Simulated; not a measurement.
# NaVSe2: which magnetic order is lowest

A self-consistent run ends on one state, which hangs on the start. Several orders of NaVSe2 are therefore started and their energies compared.

Main program and level: unnamed code; PBEsol with U = 1.92 eV on V d; plane-wave spin-polarised DFT, collinear, default PAW files, self-consistent single point.

### Step 1. Starting point

The structure is trigonal, space group R-3m (No. 166). Conventional cell: a = 3.763 Å, b = 3.763 Å, c = 20.312 Å, α = 90.00°, β = 90.00°, γ = 120.00°. Nearest to Na lie 6 Se at 2.94 Å. Nearest to V lie 6 Se at 2.59 Å. Nearest to Se lie 3 V at 2.59 Å and 3 Na at 2.94 Å. Farther neighbours and most contacts between anions are not listed.

Structure file:

```cif
data_structure
_symmetry_space_group_name_H-M 'P 1'
_symmetry_Int_Tables_number 1
_cell_length_a 7.1106
_cell_length_b 7.1106
_cell_length_c 7.1106
_cell_angle_alpha 30.687
_cell_angle_beta 30.687
_cell_angle_gamma 30.687
_cell_volume 83.03
loop_
_atom_site_label
_atom_site_type_symbol
_atom_site_fract_x
_atom_site_fract_y
_atom_site_fract_z
_atom_site_occupancy
Na1 Na 0.50000 0.50000 0.50000 1
V2 V 0.00000 0.00000 0.00000 1
Se3 Se 0.26389 0.26389 0.26389 1
Se4 Se 0.73611 0.73611 0.73611 1
```

### Step 2. Order 1, typed as ferro +

A self-consistent run from these starting moments shows which magnetic state they lead to.

All moments start parallel, the simplest order.

input.yaml reads:

```yaml
crystal:
  lattice:
    - [1.8815272839, 1.0863002839, 6.7705448474]
    - [-1.8815272839, 1.0863002839, 6.7705448474]
    - [0.0, -2.1726005677, 6.7705448474]
  atoms:
    - { symbol: Na, position: [0.5, 0.5, 0.5] }
    - { symbol: V, position: [0.0, 0.0, 0.0], spin: 2.0 }
    - { symbol: Se, position: [0.2638869, 0.2638869, 0.2638869] }
    - { symbol: Se, position: [0.7361131, 0.7361131, 0.7361131] }
magnetization:
  spin_polarized: true
kpoints:
  mp_grid: { grid: [10, 10, 10] }
hamiltonian:
  xc: pbesol
  hubbard: { sites: [{ species: V, l: d, u_eff: 1.92 }] }
scf:
  occupations: { method: fermi_dirac, width: 0.05 }
checkpoint:
  write: ground.run
  compress: false
  write_wavefunctions: false
  write_every: 100000
```

Run with:

```sh
> dft run input.yaml --threads 2 --pin off --max-ram 5120MiB --backend cpu --events-out ev --progress --plain --runs-dir out
```

Numbers of over 12 decimals in the logs are rounded to 6 here.

The log of the run:

```text
basis.fft_grid_basis auto: the FFT boxes are laid along the combinations [[1, 0, -1], [0, 1, -1], [0, 0, 1]] of the cell's own vectors, 3.763, 3.763 and 7.111 Å long. The dense box has 27×27×48 points. Along the cell's own vectors, as sized, it would have 48×48×48, 3.16 times as many. Of the 12 symmetry operations that the crystal satisfies within crystal.symmetry.tolerance (time reversal apart; of a slab, those that [...]
Na: projections on atomic orbitals take those of the free atom [He] 2s2 2p6 3s1, of charge +0.00 (hamiltonian.pseudopotentials.projection_atoms); the dataset's partial waves leave at most 1.8e-8 of an orbital's norm unspanned inside its sphere
V: projections on atomic orbitals take those of the free atom [Ne] 3s2 3p6 3d3 4s2, of charge +0.00 (hamiltonian.pseudopotentials.projection_atoms); the dataset's partial waves leave at most 5.8e-7 of an orbital's norm unspanned inside its sphere
Se: projections on atomic orbitals take those of the free atom [Ar] 3d10 4s2 4p4, of charge +0.00 (hamiltonian.pseudopotentials.projection_atoms); the dataset's partial waves leave at most 2.3e-6 of an orbital's norm unspanned inside its sphere
Engine: dft, aarch64-unknown-linux-gnu
Pseudopotentials: kind: paw
Pseudopotential: Na, paw, valence charge 9, recommended cutoff 420 eV (normal), Na.paw
Pseudopotential: V, paw, valence charge 13, recommended cutoff 420 eV (normal), V.paw
Pseudopotential: Se, paw, valence charge 16, recommended cutoff 420 eV (normal), Se.paw
Functional definition: PBEsol
  exchange = pbesol_x
  correlation = pbesol_c
Crystal: 4 atoms, lattice volume = 83.030 Å³
Basis set: ecut = 420 eV, 1655 PW (Γ), FFT grids on a1−a3, a2−a3, a3
Bands: 34, of which v1, the nominal top of the filled ones, is band 27 counted from 1 (26 counted from 0)
Symmetry: 12 space group operations
Space group: R-3m (ITA 166), of the structure as read, at distance tolerance 4.4e-5 Å
Magnetic group: BNS 166.97 (UNI 1327), of the structure as read, at distance tolerance 4.4e-5 Å
k-points: 116 of 1000
Non-local potential: Na, projectors of the file, l = 0: 3, l = 1: 2, l = 2: 1
Non-local potential: V, projectors of the file, l = 0: 3, l = 1: 2, l = 2: 3, l = 3: 1
Non-local potential: Se, projectors of the file, l = 0: 2, l = 1: 2, l = 2: 3, l = 3: 1
PAW form: soft (Blöchl's): semilocal exchange-correlation on the pseudo side does not see the compensation charge
PAW frozen core: Na, regenerated for the run's functional, and the local potential with it (the file was generated under x = pbe(κ = 0.804, μ = 0.219515), c = pbe(β = 0.066725))
PAW frozen core: V, regenerated for the run's functional, and the local potential with it (the file was generated under x = pbe(κ = 0.804, μ = 0.219515), c = pbe(β = 0.066725))
PAW frozen core: Se, regenerated for the run's functional, and the local potential with it (the file was generated under x = pbe(κ = 0.804, μ = 0.219515), c = pbe(β = 0.066725))
PAW one-centre angular grid: Na, 110 points (default); XC on 64 Gauss nodes
PAW one-centre angular grid: V, 590 points (default); XC on 64 Gauss nodes
PAW one-centre angular grid: Se, 590 points (default); XC on 64 Gauss nodes
Initial density: superposition of atomic densities (chi_scale 0.1, normalization cell, long waves kept (reshape's long-wave potential 0.15 eV rms))
Starting moments: Σ|m| = 2 μB on 1 of 4 sites
Initial wavefunctions: pseudopotential atomic-orbital guess
Functional: x = pbesol(κ = 0.804, μ = 0.123457), c = pbesol(β = 0.046)
SCF iter   1: F=—  HF=-15212.159166 eV  |F-HF|=—  |Δ(HF+E_count)|=         —  Δρ=4.98e-2 (↑4.98e-2 ↓2.91e-2)  dr2=4.93e0  dr2_m=2.77e-1  M=2.111 μB ∫|m|=2.992 μB  β_m=1.00  ethr=3.10e-3  ⟨swp⟩=5.4  Hψ=27355  notcnv=0  defer=7
preconditioner: auto → Kerker (q_TF=auto, 2.540 Å⁻¹)  [metal: Δε(μ)=0.003 eV  Ē_g=7.832 eV  σ=0.050 eV  W_gap=0.01  n_scr=28 (ndim 8)  ℏωp=17.3 eV  f_vac=0.001  D(μ)=3.94/eV (n_scr^D=36)]
spin=Collinear: Kerker preconditioning applied to the charge; magnetization (m = ρ↑ − ρ↓) channel mixes plain (no charge-response kernel on spin).
SCF iter   2: F=—  HF=-15211.717704 eV  |F-HF|=—  |Δ(HF+E_count)|=   4.41e-1  Δρ=1.88e-2 (↑1.88e-2 ↓1.78e-2)  dr2=1.40e0  dr2_m=2.78e-2  M=2.000 μB ∫|m|=2.883 μB  β_m=0.30  ethr=3.10e-3  ⟨swp⟩=2.6  Hψ=14652  notcnv=0  defer=277
SCF iter   3: F=—  HF=-15211.592968 eV  |F-HF|=—  |Δ(HF+E_count)|=   1.25e-1  Δρ=1.31e-2 (↑1.31e-2 ↓1.26e-2)  dr2=8.60e-1  dr2_m=1.34e-2  M=2.000 μB ∫|m|=2.899 μB  β_m=0.30  ethr=2.59e-3  ⟨swp⟩=2.0  Hψ=8844  notcnv=0  defer=277
SCF iter   4: F=—  HF=-15211.368838 eV  |F-HF|=—  |Δ(HF+E_count)|=   2.24e-1  Δρ=8.47e-3 (↑8.47e-3 ↓6.25e-3)  dr2=1.97e-1  dr2_m=1.48e-2  M=2.000 μB ∫|m|=2.817 μB  β_m=0.30  ethr=1.59e-3  ⟨swp⟩=2.7  Hψ=15354  notcnv=0  defer=279
SCF iter   5: F=—  HF=-15211.353034 eV  |F-HF|=—  |Δ(HF+E_count)|=   1.58e-2  Δρ=4.37e-3 (↑3.48e-3 ↓4.37e-3)  dr2=5.31e-2  dr2_m=1.66e-3  M=2.000 μB ∫|m|=2.934 μB  β_m=1.00  ethr=3.65e-4  ⟨swp⟩=2.4  Hψ=15481  notcnv=0  defer=286
SCF iter   6: F=—  HF=-15211.363159 eV  |F-HF|=—  |Δ(HF+E_count)|=   1.01e-2  Δρ=2.11e-3 (↑1.83e-3 ↓2.11e-3)  dr2=7.47e-3  dr2_m=7.11e-4  M=2.000 μB ∫|m|=2.910 μB  β_m=0.30  ethr=9.84e-5  ⟨swp⟩=2.1  Hψ=12427  notcnv=0  defer=344
SCF iter   7: F=—  HF=-15211.371479 eV  |F-HF|=—  |Δ(HF+E_count)|=   8.32e-3  Δρ=1.06e-3 (↑1.06e-3 ↓1.05e-3)  dr2=1.66e-3  dr2_m=3.69e-4  M=2.000 μB ∫|m|=2.917 μB  β_m=1.00  ethr=1.38e-5  ⟨swp⟩=2.0  Hψ=14927  notcnv=0  defer=346
SCF iter   8: F=—  HF=-15211.376859 eV  |F-HF|=—  |Δ(HF+E_count)|=   5.38e-3  Δρ=6.69e-4 (↑6.69e-4 ↓4.76e-4)  dr2=8.07e-4  dr2_m=3.66e-5  M=2.000 μB ∫|m|=2.915 μB  β_m=1.00  ethr=3.07e-6  ⟨swp⟩=2.0  Hψ=12273  notcnv=0  defer=346
SCF iter   9: F=—  HF=-15211.379844 eV  |F-HF|=—  |Δ(HF+E_count)|=   2.99e-3  Δρ=8.84e-4 (↑8.84e-4 ↓2.28e-4)  dr2=1.38e-3  dr2_m=1.11e-4  M=2.000 μB ∫|m|=2.897 μB  β_m=0.30  ethr=1.49e-6  ⟨swp⟩=2.0  Hψ=14787  notcnv=0  defer=346
SCF iter  10: F=—  HF=-15211.381333 eV  |F-HF|=—  |Δ(HF+E_count)|=   1.49e-3  Δρ=2.84e-4 (↑2.84e-4 ↓1.40e-4)  dr2=6.45e-5  dr2_m=2.15e-5  M=2.000 μB ∫|m|=2.905 μB  β_m=0.30  ethr=1.49e-6  ⟨swp⟩=1.8  Hψ=8078  notcnv=0  defer=346
[...]
spin-set hold released at iteration 11 (site moments contracting): the magnetisation degrees of freedom join the quasi-Newton model from the next iteration; the mixer history was flushed
[...]
SCF 1 converged in 21 iterations: F = -15211.384267 eV  dr2 = 9.12e-9
  greatest PAW one-centre occupation: 1.000 electrons in one spin orbital (limit 2), on the Se atom at site 3 (counted from 0), in its partial waves of l = 2
Symmetry: 4 space group operations
k-points: 282 of 1000
Initial density: read from a saved state, or passed on in memory by an earlier SCF of this step, an earlier step, the calling program or the single point that the run made first
Starting moments: Σ|m| = 2 μB on 1 of 4 sites; this step starts from the density that it was given
[...]
preconditioner: auto → Resta (q_TF=auto, 2.540 Å⁻¹)  ε∞=5.0  [insulator: Δε(μ)=0.355 eV  Ē_g=8.641 eV  σ=0.050 eV  W_gap=0.93  n_scr=28 (ndim 8)  ℏωp=17.3 eV  f_vac=0.053  D(μ)=0.02/eV (n_scr^D=0)  ε∞_Penn≈5.0]
spin=Collinear: Resta preconditioning applied to the charge; magnetization (m = ρ↑ − ρ↓) channel mixes plain (no charge-response kernel on spin).
[...]
preconditioner: auto → Kerker (q_TF=auto, 2.540 Å⁻¹)  [metal: Δε(μ)=0.022 eV  Ē_g=8.568 eV  σ=0.050 eV  W_gap=0.11  n_scr=28 (ndim 8)  ℏωp=17.3 eV  f_vac=0.055  D(μ)=0.15/eV (n_scr^D=0)]
spin=Collinear: Kerker preconditioning applied to the charge; magnetization (m = ρ↑ − ρ↓) channel mixes plain (no charge-response kernel on spin).
[...]
SCF iter   6: F=—  HF=-15211.529154 eV  |F-HF|=—  |Δ(HF+E_count)|=   8.36e-5  Δρ=2.19e-5 (↑2.19e-5 ↓2.00e-5)  dr2=2.14e-6  dr2_m=3.94e-8  M=2.000 μB ∫|m|=2.492 μB  ethr=3.37e-8  ⟨swp⟩=1.0  Hψ=56734  notcnv=0
SCF iter   7: F=—  HF=-15211.529153 eV  |F-HF|=—  |Δ(HF+E_count)|=   5.88e-7  Δρ=6.25e-6 (↑6.25e-6 ↓3.02e-6)  dr2=4.57e-8  dr2_m=4.77e-9  M=2.000 μB ∫|m|=2.492 μB  ethr=1.85e-10  ⟨swp⟩=2.0  Hψ=52859  notcnv=0
SCF iter   8: F=-15211.529153 eV  HF=-15211.529153 eV  |F-HF|=1.31e-9  |Δ(HF+E_count)|=   1.44e-8  Δρ=9.31e-7 (↑7.42e-7 ↓9.31e-7)  dr2=1.43e-9  dr2_m=1.35e-10  M=2.000 μB ∫|m|=2.492 μB  ethr=8.46e-11  ⟨swp⟩=1.0  Hψ=55697  notcnv=0
SCF iter   9: F=-15211.529153 eV  HF=-15211.529153 eV  |F-HF|=1.32e-9  |Δ(HF+E_count)|=  3.64e-12  Δρ=9.31e-7 (↑7.42e-7 ↓9.31e-7)  dr2=1.43e-9  dr2_m=1.35e-10  M=2.000 μB ∫|m|=2.492 μB  ethr=2.64e-12  ⟨swp⟩=1.2  Hψ=60526  notcnv=0
SCF 2 converged in 9 iterations: F = -15211.529153 eV  dr2 = 1.43e-9
iter 1 solved again at ethr=9.10e-8 eV; its pass at ethr=3.10e-3 eV (dr2=4.91e-5 eV) is discarded
SCF iter   1: F=—  HF=-15211.529153 eV  |F-HF|=—  |Δ(HF+E_count)|=         —  Δρ=9.38e-7 (↑7.72e-7 ↓9.38e-7)  dr2=1.34e-9  dr2_m=1.47e-10  M=2.000 μB ∫|m|=2.492 μB  β_m=0.30  ethr=9.10e-8  ⟨swp⟩=3.0  Hψ=112842  notcnv=0
eigensolver tolerance schedule: the retry pair's looser diagonalisation over-reported the residual by 36743.45 of it (diagonalisation noise at an unbounded share of the residual, at the tolerance the schedule requests for it); recorded, not acted on — ethr = c·dr2/N_el stays at c = 1.0e-1
preconditioner: auto → Resta (q_TF=auto, 2.540 Å⁻¹)  ε∞=5.1  [insulator: Δε(μ)=0.265 eV  Ē_g=8.511 eV  σ=0.050 eV  W_gap=0.55  n_scr=28 (ndim 8)  ℏωp=17.3 eV  f_vac=0.055  D(μ)=0.16/eV (n_scr^D=0)  ε∞_Penn≈5.1]
spin=Collinear: Resta preconditioning applied to the charge; magnetization (m = ρ↑ − ρ↓) channel mixes plain (no charge-response kernel on spin).
SCF iter   2: F=-15211.529153 eV  HF=-15211.529153 eV  |F-HF|=3.69e-10  |Δ(HF+E_count)|=   3.93e-8  Δρ=6.58e-7 (↑4.51e-7 ↓6.58e-7)  dr2=5.79e-10  dr2_m=9.94e-11  M=2.000 μB ∫|m|=2.492 μB  ethr=2.48e-12  ⟨swp⟩=5.9  Hψ=70951  notcnv=0
SCF 3 converged in 2 iterations: F = -15211.529153 eV  dr2 = 5.79e-10
Symmetry: 2 space group operations
k-points: 504 of 1000
Initial wavefunctions: those read from a saved state, or passed on in memory by an earlier step or the calling program
iter 1 solved again at ethr=1.09e-12 eV; its pass at ethr=1.85e-6 eV (dr2=5.91e-10 eV) is discarded
SCF iter   1: F=—  HF=-15211.529153 eV  |F-HF|=—  |Δ(HF+E_count)|=         —  Δρ=6.65e-7 (↑4.59e-7 ↓6.65e-7)  dr2=5.91e-10  dr2_m=9.96e-11  M=2.000 μB ∫|m|=2.492 μB  ethr=1.09e-12  ⟨swp⟩=1.0  Hψ=160468  notcnv=0
spin=Collinear: Resta preconditioning applied to the charge; magnetization (m = ρ↑ − ρ↓) channel mixes plain (no charge-response kernel on spin).
SCF iter   2: F=-15211.529153 eV  HF=-15211.529153 eV  |F-HF|=8.91e-10  |Δ(HF+E_count)|=  4.66e-10  Δρ=8.19e-7 (↑8.19e-7 ↓3.47e-7)  dr2=1.08e-9  dr2_m=8.31e-11  M=2.000 μB ∫|m|=2.492 μB  ethr=1.09e-12  ⟨swp⟩=1.0  Hψ=134537  notcnv=0
SCF 4 converged in 2 iterations: F = -15211.529153 eV  dr2 = 1.08e-9
SCF converged after 2 iterations
Stability not told: the lowest value that the SCF's own minimisation read on its close, 9.1e-2 (residual 2.1e-3), is positive but too near zero to vouch for directions that it does not look along: no lower mode is shown, and none is ruled out
Magnetization: 2.0002 μB (28.0001 up, 25.9999 down)
Absolute magnetization: 2.4816 μB (∫|ρ↑−ρ↓|, with the PAW one-centre terms)
Spin contamination: 0.0723 ħ² per cell (⟨S²⟩ above its minimum at these occupations)
Per-site moments (μB) at R_I (Å): [(-0.00398547, 1.211068), (1.919802, 1.068519), (-0.084058, 1.068519), (-0.084058, 1.068519)]
Free energy (F): -15211.529153 eV
Harris-Foulkes:  -15211.529153 eV  (|F-HF|=3.69e-10)
Internal energy: -15211.527504 eV  (E = F + TS)
E sigma→0 (E₀):  -15211.528329 eV
Entropy (-TS):   -0.001649 eV (-0.412 meV/atom)
Fermi energy:    8.451465 eV
--- Per-component energies (eV) ---
  E_band       = -1168.747227
  E_kinetic    = 693.780913
  E_local      = -7481.019302  (includes V_loc(G=0)·N_el)
  E_nonlocal   = -1111.924877
  E_hartree    = 3471.397014
  E_xc         = -374.746330
  E_vxc        = -410.940280  (∫ρ·V_xc dr)
  E_hubbard    = 1.185478  (on-site DFT+U / exact-exchange correction)
  E_vhub       = -1.101059  (the Hubbard potential's part of the band-sum identity)
  E_paw        = -5075.946132  (= ΣΔE_a)
  E_vpaw       = 199.662993  (= ΣTr[D̂ρ^β])
  E_aug_tail   = -0.000973  (compensation charges beyond the density's cutoff)
  E_ewald      = -5336.474571
  E_core_change = 2.221274  (= ΣΔE_core)
  E_smearing   = -0.001649  (= −TS)
  E_closure    = 0.000000  (closes the sum)
  Σ components = -15211.529153   (vs F -15211.529153, Δ=0.00e0)
--- Band table (eV; the first three rows and the last of 564) ---
  k-point 0 ↑: bands = [... 23 lower, 7.2827, 7.4066, 7.7176, 8.2801, 8.3096, 8.4327, 10.7891, 11.1401, ... 3 higher]
  k-point 1 ↑: bands = [... 23 lower, 6.9559, 7.2727, 7.7853, 7.8440, 8.1269, 8.8086, 10.3420, 10.9862, ... 3 higher]
  k-point 2 ↑: bands = [... 23 lower, 5.9444, 6.9895, 7.5105, 7.6630, 8.0691, 9.0330, 9.9063, 10.8199, ... 3 higher]
  k-point 281 ↓: bands = [... 23 lower, 6.3351, 8.1282, 8.1474, 9.9217, 10.6828, 11.1778, 12.0540, 12.0682, ... 3 higher]
Occupation matrices written to <dir>
```

Wall time 6.7 min (2 threads of Arm Neoverse V2, shared host); peak memory 3.8 GiB; 13 min of CPU time.

Site moment by atom:

```csv
atom,site moment (μB)
Na1,0.00
V2,1.92
Se3,-0.08
Se4,-0.08
```

The run ends ferromagnetic, with moments up to 1.92 μB.

### Step 3. Run 2 (antiferro q=(0,0,1/2) +−)

Wavevectors q are in fractions of the reciprocal vectors of the first cell as typed.

Opposed moments come next; the k mesh has the same density, so that energies compare.

To compare like with like, the orbital state of the lowest run so far is carried over.

The cell is doubled to 8 atoms to hold this order.

input.yaml reads:

```yaml
crystal:
  lattice:
    - [1.8815272839, 1.0863002839, 6.7705448474]
    - [-1.8815272839, 1.0863002839, 6.7705448474]
    - [0.0, -4.3452011354, 13.5410896948]
  atoms:
    - { symbol: Na, position: [0.5, 0.5, 0.25] }
    - { symbol: Na, position: [0.5, 0.5, 0.75] }
    - { symbol: V, position: [0.0, 0.0, 0.0], spin: 2.0 }
    - { symbol: V, position: [0.0, 0.0, 0.5], spin: -2.0 }
    - { symbol: Se, position: [0.2638869, 0.2638869, 0.13194345] }
    - { symbol: Se, position: [0.2638869, 0.2638869, 0.63194345] }
    - { symbol: Se, position: [0.7361131, 0.7361131, 0.36805655] }
    - { symbol: Se, position: [0.7361131, 0.7361131, 0.86805655] }
magnetization:
  spin_polarized: true
kpoints:
  mp_grid: { grid: [10, 10, 5] }
hamiltonian:
  xc: pbesol
  hubbard:
    occupation_matrices:
      a1_more:
        matrix:
          - [0.9584, -0.0445, 0.0257, -0.0044, 0.0077]
          - [-0.0445, 0.3997, 0.0845, 0.1382, -0.0037]
          - [0.0257, 0.0845, 0.4973, 0.1559, 0.1382]
          - [-0.0044, 0.1382, 0.1559, 0.6918, 0.277]
          - [0.0077, -0.0037, 0.1382, 0.277, 0.372]
      a1_less:
        matrix:
          - [0.0533, -0.0017, 0.001, -0.0007, 0.0013]
          - [-0.0017, 0.1877, 0.0, -0.0067, -0.0847]
          - [0.001, 0.0, 0.1877, -0.0925, -0.0067]
          - [-0.0007, -0.0067, -0.0925, 0.1325, -0.0034]
          - [0.0013, -0.0847, -0.0067, -0.0034, 0.1364]
    sites:
      - { site: 2, l: d, u_eff: 1.92, starting_ns: [{ spin: up, occupation_matrix: a1_more }, { spin: down, occupation_matrix: a1_less }] }
      - { site: 3, l: d, u_eff: 1.92, starting_ns: [{ spin: up, occupation_matrix: a1_less }, { spin: down, occupation_matrix: a1_more }] }
scf:
  occupations: { method: fermi_dirac, width: 0.05 }
  lower_state_search: "off"
checkpoint:
  write: ground.run
  compress: false
  write_wavefunctions: false
  write_every: 100000
```

The log of the run:

```text
Warning: crystal.symmetry: narrowed to the stabiliser of the occupation matrices — unitary ops 4 → 2, anti-unitary 4 → 2; lowered by the specified shells (site 2, l: d), (site 3, l: d); largest admitted image defect 2.2e-16, smallest excluded 5.5e-1 — at a splitting's scale: the group the occupation matrices' own texture admits
[...]
Crystal: 8 atoms, lattice volume = 166.060 Å³
Basis set: ecut = 420 eV, 3271 PW (Γ)
Bands: 68, of which v1, the nominal top of the filled ones, is band 54 counted from 1 (53 counted from 0)
[... 1 set-up line as in the run before ...]
k-points: 252 of 500
[...]
Starting moments: Σ|m| = 4 μB on 2 of 8 sites
[...]
SCF iter   1: F=—  HF=-30424.840375 eV  |F-HF|=—  |Δ(HF+E_count)|=         —  Δρ=3.95e-2 (↑3.95e-2 ↓3.95e-2)  dr2=8.25e0  dr2_m=5.08e-1  M=0.000 μB ∫|m|=4.958 μB  β_m=1.00  ethr=3.10e-3  ⟨swp⟩=5.2  Hψ=55334  notcnv=0  defer=93
[...]
SCF iter  33: F=-30423.006741 eV  HF=-30423.006741 eV  |F-HF|=2.86e-8  |Δ(HF+E_count)|=   2.00e-6  Δρ=3.63e-6 (↑3.63e-6 ↓3.63e-6)  dr2=8.05e-9  dr2_m=1.57e-8  M=0.000 μB ∫|m|=4.607 μB  ethr=2.60e-11  ⟨swp⟩=1.2  Hψ=61399  notcnv=0
SCF 1 converged in 33 iterations: F = -30423.006741 eV  dr2 = 8.05e-9
[...]
SCF converged after 33 iterations
Magnetization: 0.0000 μB (54.0000 up, 54.0000 down)
Absolute magnetization: 4.6078 μB (∫|ρ↑−ρ↓|, with the PAW one-centre terms)
[...]
Per-site moments (μB) at R_I (Å): [(-9.750807164153125e-18, 1.211068), (-9.529514053829114e-17, 1.211068), (1.862034, 1.068519), (-1.862034, 1.068519), (-0.014580, 1.068519), (0.014580, 1.068519), (0.014580, 1.068519), (-0.014580, 1.068519)]
Free energy (F): -30423.006741 eV
[...]
Internal energy: -30423.006299 eV  (E = F + TS)
E sigma→0 (E₀):  -30423.006520 eV
Entropy (-TS):   -0.000442 eV (-0.055 meV/atom)
Fermi energy:    8.502279 eV
[...]
--- Specified on-site occupations, and those of the state reported ---
  electrons in the specified blocks: 7.2336 specified, 7.2175 found
  site 3 (l=d) ↓: largest change of an orbital's occupation 0.1765; electrons 2.9192 specified, 2.8808 found; spectral distance 0.0342
  site 2 (l=d) ↑: largest change of an orbital's occupation 0.1765; electrons 2.9192 specified, 2.8808 found; spectral distance 0.0342
[...]
Occupation matrices written to <dir>
```

Wall time 4 min (2 threads); peak memory 3.8 GiB; 7.9 min of CPU time.

Site moment by atom:

```csv
atom,site moment (μB)
Na1,0.00
Na2,0.00
V3,1.86
V4,-1.86
Se5,-0.01
Se6,0.01
Se7,0.01
Se8,-0.01
```

The run ends antiferromagnetic, with moments up to 1.86 μB, 6.45 meV an atom above the first run in free energy.

### Step 4. The states side by side

Lowest of the starts tried; no proof of the ground state. Ranking, by row:

```csv
typed order,final state,order kept,energy over the lowest (meV an atom),energy (meV a magnetic atom),largest moment (μB),net moment (μB a cell),atoms
ferro +,ferromagnetic,yes,0,0,1.92,2,4
"antiferro q=(0,0,1/2) +-",antiferromagnetic,yes,6.446,25.78,1.862,0,8
```

### Step 5. Results

| Property | Result |
| --- | --- |
| lowest state found | ferromagnetic (typed ferro +) |
| largest site moment in that state | 1.92 μB |
| net moment a cell in that state | 2 μB |
| next state | antiferromagnetic, 25.8 meV a magnetic atom higher |

**Reading.** Of the runs that finished, the ferromagnetic state from the start «ferro +» lies lowest, with moments up to 1.92 μB, 26 meV a magnetic atom below the next, an antiferromagnetic state. The moments on V change by no more than 4 % between the orders, so they keep their size.

To bear in mind: Only 2 distinct end states were reached, which is no proof of the ground state: further patterns and wavevectors are not in the ranking. The cell is a computed entry of a database, at its computed volume; whether it is the phase that this substance takes at low temperature was not checked, so the results belong to this structure alone.

[Logs and program files are shortened in this print: banners, set-up blocks, solver, clock and traceback lines can be left out without a mark of their own.]

[Logs are printed without paths, hosts, clocks, repeated set-up lines and the standing remarks that a program may print on its own settings, such as how far it seeks lower states.]

[Hosts, paths, dates, database ids (printed as entryN), source tags and the programs' standing remarks are cut or masked in the printed files.]

[Where a cell is said to come from a database of computed structures, the database is the Materials Project.]
